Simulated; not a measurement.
# V_K in KCl (Fm-3m), charge +1

One charge state (+1) of a vacancy in KCl (Fm-3m), run in a cell of 54 host atoms with 1 K taken out.

Program: an electronic-structure code. Level of theory: plane-wave PAW DFT, PBEsol; relaxation and single points of a defect supercell at fixed charge in a uniform background. Results are calculated unless marked as measured.

## (1) Starting point

The cell holds 53 atoms: 26 K and 27 Cl. Its edges and angles: a = 13.243 Å, b = 13.243 Å, c = 13.243 Å, α = 60.0°, β = 60.0°, γ = 60.0°. It derives from KCl (space group Fm-3m). Nearest the centre at fractional (0.667, 0.667, 0.333): Cl28 at 3.12 Å, Cl44 at 3.12 Å, Cl32 at 3.12 Å, Cl46 at 3.12 Å, Cl34 at 3.12 Å, Cl50 at 3.12 Å, K45 at 4.41 Å, K9 at 4.41 Å. The cell carries charge +1.

Screening for the image-charge correction: ε∞ = 2.38, ε0 = 5.25, from a response run on this crystal (DFPT, PBEsol) at that run's own cell.

The cell's shortest repeat is 13.2 Å.

Spin is on, and the cell's moment is fixed at 2 μB.

## (2) Relaxing the atoms, PBEsol

Each atom starts 0.05 Å or so off its site in a random direction: a symmetric start keeps its symmetry, and would miss off-centre moves and Jahn–Teller distortions. Forces are taken at one point at (¼, ¼, ¼). The cell holds 1 electron fewer than the neutral one, with a uniform background that keeps it neutral on the whole. The moment is locked at 2 μB to get this spin state; other moments, where tried, are runs of their own.

Contents of qp1_M2.relax/input.yaml:

```yaml
crystal:
  lattice:
    - [0.0, 9.36444517, 9.36444517]
    - [9.36444517, 0.0, 9.36444517]
    - [9.36444517, 9.36444517, 0.0]
  atoms:
    - { symbol: K, position: [0.0, 0.0, 0.0] }
    - { symbol: Cl, position: [0.16666667, 0.16666667, 0.16666667] }
    - { symbol: K, position: [0.0, 0.0, 0.33333333] }
    - { symbol: Cl, position: [0.16666667, 0.16666667, 0.5] }
    - { symbol: K, position: [0.0, 0.0, 0.66666667] }
    - { symbol: Cl, position: [0.16666667, 0.16666667, 0.83333333] }
    - { symbol: K, position: [0.0, 0.33333333, 0.0] }
    - { symbol: Cl, position: [0.16666667, 0.5, 0.16666667] }
    - { symbol: K, position: [0.0, 0.33333333, 0.33333333] }
    - { symbol: Cl, position: [0.16666667, 0.5, 0.5] }
    - { symbol: K, position: [0.0, 0.33333333, 0.66666667] }
    - { symbol: Cl, position: [0.16666667, 0.5, 0.83333333] }
    - { symbol: K, position: [0.0, 0.66666667, 0.0] }
    - { symbol: Cl, position: [0.16666667, 0.83333333, 0.16666667] }
    - { symbol: K, position: [0.0, 0.66666667, 0.33333333] }
    - { symbol: Cl, position: [0.16666667, 0.83333333, 0.5] }
    - { symbol: K, position: [0.0, 0.66666667, 0.66666667] }
    - { symbol: Cl, position: [0.16666667, 0.83333333, 0.83333333] }
    - { symbol: K, position: [0.33333333, 0.0, 0.0] }
    - { symbol: Cl, position: [0.5, 0.16666667, 0.16666667] }
    - { symbol: K, position: [0.33333333, 0.0, 0.33333333] }
    - { symbol: Cl, position: [0.5, 0.16666667, 0.5] }
    - { symbol: K, position: [0.33333333, 0.0, 0.66666667] }
    - { symbol: Cl, position: [0.5, 0.16666667, 0.83333333] }
    - { symbol: K, position: [0.33333333, 0.33333333, 0.0] }
    - { symbol: Cl, position: [0.5, 0.5, 0.16666667] }
    - { symbol: K, position: [0.33333333, 0.33333333, 0.33333333] }
    - { symbol: Cl, position: [0.5, 0.5, 0.5] }
    - { symbol: K, position: [0.33333333, 0.33333333, 0.66666667] }
    - { symbol: Cl, position: [0.5, 0.5, 0.83333333] }
    - { symbol: K, position: [0.33333333, 0.66666667, 0.0] }
    - { symbol: Cl, position: [0.5, 0.83333333, 0.16666667] }
    - { symbol: K, position: [0.33333333, 0.66666667, 0.33333333] }
    - { symbol: Cl, position: [0.5, 0.83333333, 0.5] }
    - { symbol: K, position: [0.33333333, 0.66666667, 0.66666667] }
    - { symbol: Cl, position: [0.5, 0.83333333, 0.83333333] }
    - { symbol: K, position: [0.66666667, 0.0, 0.0] }
    - { symbol: Cl, position: [0.83333333, 0.16666667, 0.16666667] }
    - { symbol: K, position: [0.66666667, 0.0, 0.33333333] }
    - { symbol: Cl, position: [0.83333333, 0.16666667, 0.5] }
    - { symbol: K, position: [0.66666667, 0.0, 0.66666667] }
    - { symbol: Cl, position: [0.83333333, 0.16666667, 0.83333333] }
    - { symbol: K, position: [0.66666667, 0.33333333, 0.0] }
    - { symbol: Cl, position: [0.83333333, 0.5, 0.16666667] }
    - { symbol: K, position: [0.66666667, 0.33333333, 0.33333333] }
    - { symbol: Cl, position: [0.83333333, 0.5, 0.5] }
    - { symbol: K, position: [0.66666667, 0.33333333, 0.66666667] }
    - { symbol: Cl, position: [0.83333333, 0.5, 0.83333333] }
    - { symbol: K, position: [0.66666667, 0.66666667, 0.0] }
    - { symbol: Cl, position: [0.83333333, 0.83333333, 0.16666667] }
    - { symbol: Cl, position: [0.83333333, 0.83333333, 0.5] }
    - { symbol: K, position: [0.66666667, 0.66666667, 0.66666667] }
    - { symbol: Cl, position: [0.83333333, 0.83333333, 0.83333333] }
  host:
    repeats: [3, 3, 3]
    atoms:
      - { symbol: K, position: [0.0, 0.0, 0.0] }
      - { symbol: Cl, position: [0.5, 0.5, 0.5] }
total_charge: 1
basis:
  ecutwfc: 420
  xc_grid: 2
hamiltonian:
  xc: pbesol
kpoints:
  mp_grid: { grid: [1, 1, 1], shift: [0.25, 0.25, 0.25] }
magnetization:
  spin_polarized: true
  initial_magnetization: 2
  spin_locking: { lock_magnetization: hard }
scf:
  occupations: { method: fixed }
  max_iter: 80
output:
  forces: true
  charged_corrections:
    epsilon: 2.38
    static_epsilon: 5.25
    defect_position: [0.666667, 0.666667, 0.333333]
relax:
  f_tol: 0.02
  max_steps: 80
  random_displacement: { amplitude: 0.05, seed: 2329 }
checkpoint:
  write: "../qp1_M2.relax.run"
  compress: false
  write_wavefunctions: true
  write_every: 100000
```

The run is started by

```sh
dft run input.yaml --threads 4 --pin off --max-ram 14131MiB --backend cpu --events-out ev --progress --plain --runs-dir out
```

Numbers of over 12 decimals in the logs are rounded to 6 here.

The program printed:

```text
[... repeated set-up lines and file paths are left out, and long positions are rounded to six places ...]
Engine: dft, aarch64-unknown-linux-gnu
Pseudopotentials: kind: paw
Pseudopotential: K, paw, valence charge 9, recommended cutoff 420 eV (normal), K.paw
Pseudopotential: Cl, paw, valence charge 7, recommended cutoff 420 eV (normal), Cl.paw
Functional definition: PBEsol
  exchange = pbesol_x
  correlation = pbesol_c
Crystal: 53 atoms, lattice volume = 1642.389 Å³
Basis set: ecut = 420 eV, 32143 PW (Γ), exchange–correlation on 180×180×180 points (8 copies of the dense FFT grid, shifted against one another)
Bands: 265, of which v1, the nominal top of the filled ones, is band 211 counted from 1 (210 counted from 0)
Symmetry: 1 space group operations
k-points: 1
Non-local potential: K, projectors of the file, l = 0: 3, l = 1: 2, l = 2: 2
Non-local potential: Cl, projectors of the file, l = 0: 2, l = 1: 2, l = 2: 2
PAW form: soft (Blöchl's): semilocal exchange-correlation on the pseudo side does not see the compensation charge
PAW frozen core: K, regenerated for the run's functional, and the local potential with it (the file was generated under x = pbe(κ = 0.804, μ = 0.219515), c = pbe(β = 0.066725))
PAW frozen core: Cl, regenerated for the run's functional, and the local potential with it (the file was generated under x = pbe(κ = 0.804, μ = 0.219515), c = pbe(β = 0.066725))
PAW one-centre angular grid: K, 110 points (default); XC on 64 Gauss nodes
PAW one-centre angular grid: Cl, 110 points (default); XC on 64 Gauss nodes
Initial density: superposition of atomic densities (chi_scale 0.1, normalization cell, long waves kept (reshape's long-wave potential 0.23 eV rms))
Starting moments: Σ|m| = 2 μB on 53 of 53 sites
Initial wavefunctions: pseudopotential atomic-orbital guess
Functional: x = pbesol(κ = 0.804, μ = 0.123457), c = pbesol(β = 0.046)
SCF iter   1: F=—  HF=-68186.714197 eV  |F-HF|=—  |Δ(HF+E_count)|=         —  Δρ=2.68e-2 (↑2.32e-2 ↓2.68e-2)  dr2=7.11e1  dr2_m=2.81e-1  M=2.000 μB ∫|m|=2.083 μB  β_m=0.30  ethr=3.10e-3  ⟨swp⟩=7.0  Hψ=1532  notcnv=0  defer=102
preconditioner: auto → Resta (q_TF=auto, 2.175 Å⁻¹)  ε∞=2.5  [insulator: Δε(μ)=0.070 eV  Ē_g=14.357 eV  n_scr=282 (ndim 8)  ℏωp=17.6 eV  f_vac=0.008  ε∞_Penn≈2.5]
spin=Collinear: Resta preconditioning applied to the charge; magnetization (m = ρ↑ − ρ↓) channel mixes plain (no charge-response kernel on spin).
SCF iter   2: F=—  HF=-68168.248198 eV  |F-HF|=—  |Δ(HF+E_count)|=    1.85e1  Δρ=1.72e-2 (↑1.20e-2 ↓1.72e-2)  dr2=2.70e1  dr2_m=4.22e-1  M=2.000 μB ∫|m|=2.099 μB  β_m=0.45  ethr=3.10e-3  ⟨swp⟩=3.0  Hψ=900  notcnv=0  defer=104
SCF iter   3: F=—  HF=-68162.480393 eV  |F-HF|=—  |Δ(HF+E_count)|=    5.77e0  Δρ=1.58e-2 (↑4.90e-3 ↓1.58e-2)  dr2=1.61e1  dr2_m=6.85e-1  M=2.000 μB ∫|m|=2.195 μB  β_m=0.39  ethr=3.10e-3  ⟨swp⟩=4.0  Hψ=1035  notcnv=0  defer=104
SCF iter   4: F=—  HF=-68160.273284 eV  |F-HF|=—  |Δ(HF+E_count)|=    2.21e0  Δρ=1.41e-2 (↑3.40e-3 ↓1.41e-2)  dr2=1.29e1  dr2_m=6.52e-1  M=2.000 μB ∫|m|=2.197 μB  β_m=0.44  ethr=3.10e-3  ⟨swp⟩=1.5  Hψ=752  notcnv=0  defer=104
SCF iter   5: F=—  HF=-68159.772563 eV  |F-HF|=—  |Δ(HF+E_count)|=   5.01e-1  Δρ=8.84e-3 (↑2.81e-3 ↓8.84e-3)  dr2=4.58e0  dr2_m=2.42e-1  M=2.000 μB ∫|m|=2.135 μB  β_m=0.52  ethr=3.06e-3  ⟨swp⟩=2.0  Hψ=570  notcnv=0  defer=103
SCF iter   6: F=—  HF=-68159.762252 eV  |F-HF|=—  |Δ(HF+E_count)|=   1.03e-2  Δρ=1.44e-2 (↑1.94e-3 ↓1.44e-2)  dr2=1.45e1  dr2_m=7.28e-1  M=2.000 μB ∫|m|=2.183 μB  β_m=0.37  ethr=1.08e-3  ⟨swp⟩=2.5  Hψ=805  notcnv=0  defer=104  recentre
SCF iter   7: F=—  HF=-68159.445312 eV  |F-HF|=—  |Δ(HF+E_count)|=   3.17e-1  Δρ=8.67e-3 (↑1.59e-3 ↓8.67e-3)  dr2=4.69e0  dr2_m=2.43e-1  M=2.000 μB ∫|m|=2.109 μB  β_m=0.37  ethr=1.08e-3  ⟨swp⟩=2.5  Hψ=866  notcnv=0  defer=104
SCF iter   8: F=—  HF=-68159.356759 eV  |F-HF|=—  |Δ(HF+E_count)|=   8.86e-2  Δρ=6.66e-3 (↑1.07e-3 ↓6.66e-3)  dr2=2.67e0  dr2_m=1.52e-1  M=2.000 μB ∫|m|=2.099 μB  β_m=0.29  ethr=1.08e-3  ⟨swp⟩=1.5  Hψ=436  notcnv=0  defer=103
SCF iter   9: F=—  HF=-68159.275806 eV  |F-HF|=—  |Δ(HF+E_count)|=   8.10e-2  Δρ=4.92e-3 (↑7.50e-4 ↓4.92e-3)  dr2=1.52e0  dr2_m=9.29e-2  M=2.000 μB ∫|m|=2.095 μB  β_m=0.29  ethr=6.32e-4  ⟨swp⟩=1.5  Hψ=432  notcnv=0  defer=103
SCF iter  10: F=—  HF=-68159.184248 eV  |F-HF|=—  |Δ(HF+E_count)|=   9.16e-2  Δρ=5.92e-3 (↑6.66e-4 ↓5.92e-3)  dr2=2.00e0  dr2_m=1.30e-1  M=2.000 μB ∫|m|=2.075 μB  β_m=0.27  ethr=3.60e-4  ⟨swp⟩=1.5  Hψ=567  notcnv=0  defer=103
SCF iter  11: F=—  HF=-68159.229484 eV  |F-HF|=—  |Δ(HF+E_count)|=   4.52e-2  Δρ=6.44e-3 (↑6.19e-4 ↓6.44e-3)  dr2=2.38e0  dr2_m=1.46e-1  M=2.000 μB ∫|m|=2.086 μB  β_m=0.31  ethr=3.60e-4  ⟨swp⟩=2.5  Hψ=435  notcnv=0  defer=104
SCF iter  12: F=—  HF=-68159.232844 eV  |F-HF|=—  |Δ(HF+E_count)|=   3.36e-3  Δρ=5.42e-3 (↑4.42e-4 ↓5.42e-3)  dr2=1.73e0  dr2_m=1.07e-1  M=2.000 μB ∫|m|=2.087 μB  β_m=0.21  ethr=3.60e-4  ⟨swp⟩=2.0  Hψ=544  notcnv=0  defer=104
SCF iter  13: F=—  HF=-68159.241129 eV  |F-HF|=—  |Δ(HF+E_count)|=   8.29e-3  Δρ=7.53e-3 (↑4.31e-4 ↓7.53e-3)  dr2=3.13e0  dr2_m=2.03e-1  M=2.000 μB ∫|m|=2.092 μB  β_m=0.15  ethr=3.60e-4  ⟨swp⟩=2.0  Hψ=433  notcnv=0  defer=104
SCF iter  14: F=—  HF=-68159.182496 eV  |F-HF|=—  |Δ(HF+E_count)|=   5.86e-2  Δρ=4.19e-3 (↑3.69e-4 ↓4.19e-3)  dr2=8.69e-1  dr2_m=6.28e-2  M=2.000 μB ∫|m|=2.070 μB  β_m=0.18  ethr=3.60e-4  ⟨swp⟩=1.0  Hψ=431  notcnv=0  defer=103
SCF iter  15: F=—  HF=-68159.146036 eV  |F-HF|=—  |Δ(HF+E_count)|=   3.65e-2  Δρ=2.54e-3 (↑3.46e-4 ↓2.54e-3)  dr2=3.66e-1  dr2_m=2.57e-2  M=2.000 μB ∫|m|=2.062 μB  β_m=0.15  ethr=2.06e-4  ⟨swp⟩=1.0  Hψ=497  notcnv=0  defer=103
SCF iter  16: F=—  HF=-68159.124381 eV  |F-HF|=—  |Δ(HF+E_count)|=   2.17e-2  Δρ=2.24e-3 (↑3.48e-4 ↓2.24e-3)  dr2=2.22e-1  dr2_m=1.80e-2  M=2.000 μB ∫|m|=2.056 μB  β_m=0.27  ethr=8.68e-5  ⟨swp⟩=2.0  Hψ=433  notcnv=0  defer=103
SCF iter  17: F=—  HF=-68159.238962 eV  |F-HF|=—  |Δ(HF+E_count)|=   1.15e-1  Δρ=7.91e-3 (↑2.80e-4 ↓7.91e-3)  dr2=3.49e0  dr2_m=2.29e-1  M=2.000 μB ∫|m|=2.114 μB  β_m=0.16  ethr=5.27e-5  ⟨swp⟩=4.0  Hψ=675  notcnv=0  defer=104  recentre
SCF iter  18: F=—  HF=-68159.181120 eV  |F-HF|=—  |Δ(HF+E_count)|=   5.78e-2  Δρ=6.17e-3 (↑2.38e-4 ↓6.17e-3)  dr2=1.97e0  dr2_m=1.40e-1  M=2.000 μB ∫|m|=2.100 μB  β_m=0.25  ethr=5.27e-5  ⟨swp⟩=2.0  Hψ=436  notcnv=0  defer=103
SCF iter  19: F=—  HF=-68159.131897 eV  |F-HF|=—  |Δ(HF+E_count)|=   4.92e-2  Δρ=2.86e-3 (↑2.16e-4 ↓2.86e-3)  dr2=4.31e-1  dr2_m=3.04e-2  M=2.000 μB ∫|m|=2.062 μB  β_m=0.19  ethr=5.27e-5  ⟨swp⟩=2.5  Hψ=733  notcnv=0  defer=104
[...]
SCF iter  35: F=-68159.119836 eV  HF=-68159.119836 eV  |F-HF|=8.92e-9  |Δ(HF+E_count)|=   2.15e-7  Δρ=2.24e-6 (↑1.39e-6 ↓2.24e-6)  dr2=2.66e-7  dr2_m=2.01e-8  M=2.000 μB ∫|m|=2.057 μB  ethr=4.04e-10  ⟨swp⟩=2.0  Hψ=957  notcnv=0
SCF 1 converged in 35 iterations: F = -68159.119836 eV  dr2 = 2.66e-7
  greatest PAW one-centre occupation: 0.987 electrons in one spin orbital (limit 2), on the K atom at site 18 (counted from 0), in its partial waves of l = 0
relax step   1: F+E_penalty+E_count = -68159.11983629 eV  Δ(F+E_penalty+E_count) = +0.000e0 eV  max|allowed force component| = 2.095e-1 eV/Å  Δτ_max = 0.0000 Å  (35 SCF iters, dr2 threshold 1.00e-5 eV, accepted)
[... the SCF cycles and remarks between the steps are left out from here to the last step ...]
relax step   2: F+E_penalty+E_count = -68159.27728058 eV  Δ(F+E_penalty+E_count) = -1.574e-1 eV  max|allowed force component| = 9.493e-2 eV/Å  Δτ_max = 0.1216 Å  (21 SCF iters, dr2 threshold 2.74e-6 eV, accepted)
relax step   3: F+E_penalty+E_count = -68159.31515407 eV  Δ(F+E_penalty+E_count) = -3.787e-2 eV  max|allowed force component| = 1.192e-2 eV/Å  Δτ_max = 0.0655 Å  (19 SCF iters, dr2 threshold 5.63e-7 eV, accepted)
iter 1 solved again at ethr=3.24e-12 eV; its pass at ethr=3.10e-3 eV (dr2=1.37e-8 eV) is discarded
SCF iter   1: F=—  HF=-68159.315154 eV  |F-HF|=—  |Δ(HF+E_count)|=         —  Δρ=5.44e-7 (↑4.04e-7 ↓5.44e-7)  dr2=1.36e-8  dr2_m=1.04e-9  M=2.000 μB ∫|m|=2.059 μB  β_m=0.30  ethr=3.24e-12  ⟨swp⟩=3.0  Hψ=1810  notcnv=0  defer=101
iter 2 did not close the SCF: its close was put off for a magnetic moment that had not settled (scf_convergence_deferred on its scf_iter line)
SCF iter   2: F=-68159.315154 eV  HF=-68159.315154 eV  |F-HF|=1.91e-8  |Δ(HF+E_count)|=   7.77e-9  Δρ=7.97e-7 (↑3.00e-7 ↓7.97e-7)  dr2=3.97e-8  dr2_m=2.13e-9  M=2.000 μB ∫|m|=2.059 μB  β_m=0.29  ethr=3.22e-12  ⟨swp⟩=2.0  Hψ=875  notcnv=0  recentre
iter 3 did not close the SCF: its close was put off for a magnetic moment that had not settled (scf_convergence_deferred on its scf_iter line)
SCF iter   3: F=-68159.315154 eV  HF=-68159.315154 eV  |F-HF|=5.40e-8  |Δ(HF+E_count)|=   2.92e-9  Δρ=1.14e-6 (↑2.62e-7 ↓1.14e-6)  dr2=7.72e-8  dr2_m=4.80e-9  M=2.000 μB ∫|m|=2.059 μB  β_m=0.22  ethr=3.22e-12  ⟨swp⟩=1.0  Hψ=1013  notcnv=0
iter 4 did not close the SCF: its close was put off for a magnetic moment that had not settled (scf_convergence_deferred on its scf_iter line)
SCF iter   4: F=-68159.315154 eV  HF=-68159.315154 eV  |F-HF|=2.12e-8  |Δ(HF+E_count)|=   5.89e-9  Δρ=7.17e-7 (↑1.40e-7 ↓7.17e-7)  dr2=3.05e-8  dr2_m=1.85e-9  M=2.000 μB ∫|m|=2.059 μB  β_m=0.17  ethr=3.22e-12  ⟨swp⟩=1.0  Hψ=1089  notcnv=0
SCF iter   5: F=-68159.315154 eV  HF=-68159.315154 eV  |F-HF|=6.98e-10  |Δ(HF+E_count)|=   2.24e-9  Δρ=1.49e-7 (↑8.57e-8 ↓1.49e-7)  dr2=1.51e-9  dr2_m=5.78e-11  M=2.000 μB ∫|m|=2.059 μB  ethr=3.22e-12  ⟨swp⟩=1.0  Hψ=969  notcnv=0
SCF 4 converged in 5 iterations: F = -68159.315154 eV  dr2 = 1.51e-9
relax step   4: F+E_penalty+E_count = -68159.31515408 eV  Δ(F+E_penalty+E_count) = -6.286e-9 eV  max|allowed force component| = 1.193e-2 eV/Å  Δτ_max = 0.0000 Å  (5 SCF iters, accepted)
NSCF: frozen V_eff on 1 k-points
the search or the solves at the SCF's close seem to have found levels that the self-consistency loop had missed (the run counts 5). By its estimate they hold under 1e-12 electrons; where the run keeps them, the occupations were computed again with them
SCF converged after 5 iterations
Magnetization: 2.0000 μB (212.0000 up, 210.0000 down)
Absolute magnetization: 2.0594 μB (∫|ρ↑−ρ↓|, with the PAW one-centre terms)
Spin contamination: 0.0006 ħ² per cell (⟨S²⟩ above its minimum at these occupations)
Per-site moments (μB) at R_I (Å): [(0.00111451, 1.244071), (0.058130, 1.288547), (4.308718291978808e-5, 1.285135), [... 50 left out ...]
Free energy (F): -68159.315154 eV
Harris-Foulkes:  -68159.315154 eV  (|F-HF|=6.98e-10)
Internal energy: -68159.315154 eV  (E = F + TS)
E sigma→0 (E₀):  -68159.315154 eV
Fermi energy:    0.658364 (↑ 0.622479, ↓ 0.658364) eV
--- Per-component energies (eV) ---
  E_band       = -3462.713891
  E_kinetic    = 10949.541417
  E_local      = -22420.208660  (includes V_loc(G=0)·N_el)
  E_nonlocal   = 1131.656595
  E_hartree    = 7551.100289
  E_xc         = -6334.266873
  E_vxc        = -7535.327927  (∫ρ·V_xc dr)
  E_paw        = -37135.175405  (= ΣΔE_a)
  E_vpaw       = -690.578327  (= ΣTr[D̂ρ^β])
  E_aug_tail   = 0.002443  (compensation charges beyond the density's cutoff)
  E_ewald      = -21906.887641
  E_core_change = 4.922681  (= ΣΔE_core)
  E_smearing   = -0.000000  (= −TS)
  E_closure    = 0.000000  (closes the sum)
  E_deformation_potential = 9.922541  (in the stress; not in F)
  Σ components = -68159.315154   (vs F -68159.315154, Δ=0.00e0)
--- Forces (eV/Å), atoms counted from 1 ---
  atom   1  K      0.00078694    -0.00073777     0.00923040
  atom   2  Cl     0.00017238     0.00063593    -0.00235742
  [... 12 atoms left out ...]
  atom  15  K     -0.00412884     0.00035830     0.00170097
  [... 12 atoms left out ...]
  atom  28  Cl     0.00125073    -0.00079095    -0.00860244
  [... 3 atoms left out ...]
  atom  32  Cl     0.00317556    -0.00894954     0.00447058
  atom  33  K      0.00183684    -0.00158169     0.00025722
  atom  34  Cl     0.01041564    -0.00348834    -0.00023023
  atom  35  K     -0.00332517    -0.00093613    -0.00188178
  [... 3 atoms left out ...]
  atom  39  K      0.00189674    -0.00146323     0.00002595
  [... 4 atoms left out ...]
  atom  44  Cl    -0.01041474    -0.00117548     0.00137593
  [... 1 atom left out ...]
  atom  46  Cl    -0.00077245     0.01192592    -0.00122514
  [... 3 atoms left out ...]
  atom  50  Cl    -0.00272793    -0.00490859     0.00997445
  [... 3 atoms left out ...]
  max |Σ_I F_I| component: 7.95e-6 eV/Å
--- Charged-cell corrections in eV (Makov–Payne, q = +1.000 e, ε = 5.250) ---
  F (periodic)     = -68159.315154  (uncorrected; the corrections below are reported, never added to it)
  E_corr1          = +0.335720  (monopole, q²α_M/2εL)
  F Makov-Payne    = -68158.979434  (F + E_corr1; no measured alignment; for a localised charge, not one spread in a band: unchecked)
  no potential alignment in this run, which stands beside a crystal: run the host's input off dft write-host-input, and read the two finished runs by dft place-levels (neither reads a slab, a wire or a sheet, whose cell leaves a vacuum)
--- Band table (eV) ---
  k-point 0 ↑: bands = ["-26.2047", "-26.2034", "-26.2000", "-26.1998", [... 257 left out ...] "9.2278", "9.3369", "9.3567", "9.3575"]
  k-point 0 ↓: bands = ["-26.2046", "-26.2033", "-26.1999", "-26.1997", [... 257 left out ...] "9.2423", "9.3501", "9.3692", "9.3700"]
--- Relaxed structure (4 steps of the walk, 4 accepted, 0 SCFs on fresh bases) ---
  F+E_penalty+E_count = -68159.31515408 eV   max|allowed force component| = 1.193e-2 eV/Å
  atoms:
    - { symbol: K, position: [0.002441, 0.001871, -0.002386] }
    - { symbol: Cl, position: [0.167138, 0.166843, 0.166213] }
    [... 12 atoms left out ...]
    - { symbol: K, position: [-0.002803, 0.666803, 0.332995] }
    [... 12 atoms left out ...]
    - { symbol: Cl, position: [0.492645, 0.492207, 0.507202] }
    [... 3 atoms left out ...]
    - { symbol: Cl, position: [0.492680, 0.840477, 0.158560] }
    - { symbol: K, position: [0.336764, 0.666344, 0.332879] }
    - { symbol: Cl, position: [0.492900, 0.840836, 0.507135] }
    - { symbol: K, position: [0.337204, 0.666737, 0.662647] }
    [... 3 atoms left out ...]
    - { symbol: K, position: [0.667076, -0.003110, 0.332813] }
    [... 4 atoms left out ...]
    - { symbol: Cl, position: [0.841240, 0.492147, 0.158775] }
    [... 1 atom left out ...]
    - { symbol: Cl, position: [0.841159, 0.492748, 0.506833] }
    [... 3 atoms left out ...]
    - { symbol: Cl, position: [0.841324, 0.840927, 0.158855] }
    [... 3 atoms left out ...]
```

It took 4.5 min on 4 threads of Arm Neoverse V2, shared host; peak memory 4.4 GiB; 18 min of CPU time.

Step by step:

| step | energy less that of the first step (eV) | largest force component (eV/Å) |
| --- | --- | --- |
| 1 | 0.0000 | 0.2095 |
| 2 | -0.1574 | 0.0949 |
| 3 | -0.1953 | 0.0119 |
| 4 | -0.1953 | 0.0119 |

The atoms that moved most (Å, from the sites as typed, ahead of the random displacement, the mean shift of all atoms taken out):

| atom | dx | dy | dz | length |
| --- | --- | --- | --- | --- |
| Cl28 | 0.000 | 0.000 | -0.145 | 0.145 |
| Cl50 | 0.003 | 0.003 | 0.143 | 0.143 |
| Cl32 | -0.004 | -0.143 | -0.004 | 0.143 |
| Cl34 | 0.142 | 0.002 | 0.001 | 0.142 |
| Cl44 | -0.142 | 0.002 | -0.002 | 0.142 |
| Cl46 | 0.001 | 0.139 | 0.003 | 0.139 |
| K13 | 0.037 | 0.000 | -0.034 | 0.050 |
| K47 | 0.000 | -0.035 | 0.036 | 0.050 |

The largest force component ends at 0.0119 eV/Å, within the tolerance of 0.02 eV/Å. The energy fell by 0.20 eV, counted from the randomly displaced start.

The atoms nearest to the centre after the run:

| atom | distance (Å) |
| --- | --- |
| Cl34 | 3.259 |
| Cl46 | 3.259 |
| Cl28 | 3.263 |
| Cl32 | 3.266 |
| Cl50 | 3.267 |
| Cl44 | 3.269 |
| K47 | 4.362 |
| K35 | 4.362 |
| K21 | 4.362 |
| K52 | 4.369 |
| K37 | 4.370 |
| K13 | 4.370 |
| K9 | 4.372 |
| K39 | 4.373 |
| K33 | 4.374 |
| K15 | 4.376 |

[end of part 1 of 2]

[Logs are printed without paths, hosts, clocks, repeated set-up lines and the standing remarks that a program may print on its own settings, such as how far it seeks lower states.]

[Hosts, paths, dates, database ids (printed as entryN), source tags and the programs' standing remarks are cut or masked in the printed files.]

[A defect's name tells the site on which it was built; relaxed atoms can leave that site.]

[For some hosts the program warned that the k-mesh of the response run may be too coarse for force constants and the static dielectric constant; such warnings are not shown here.]
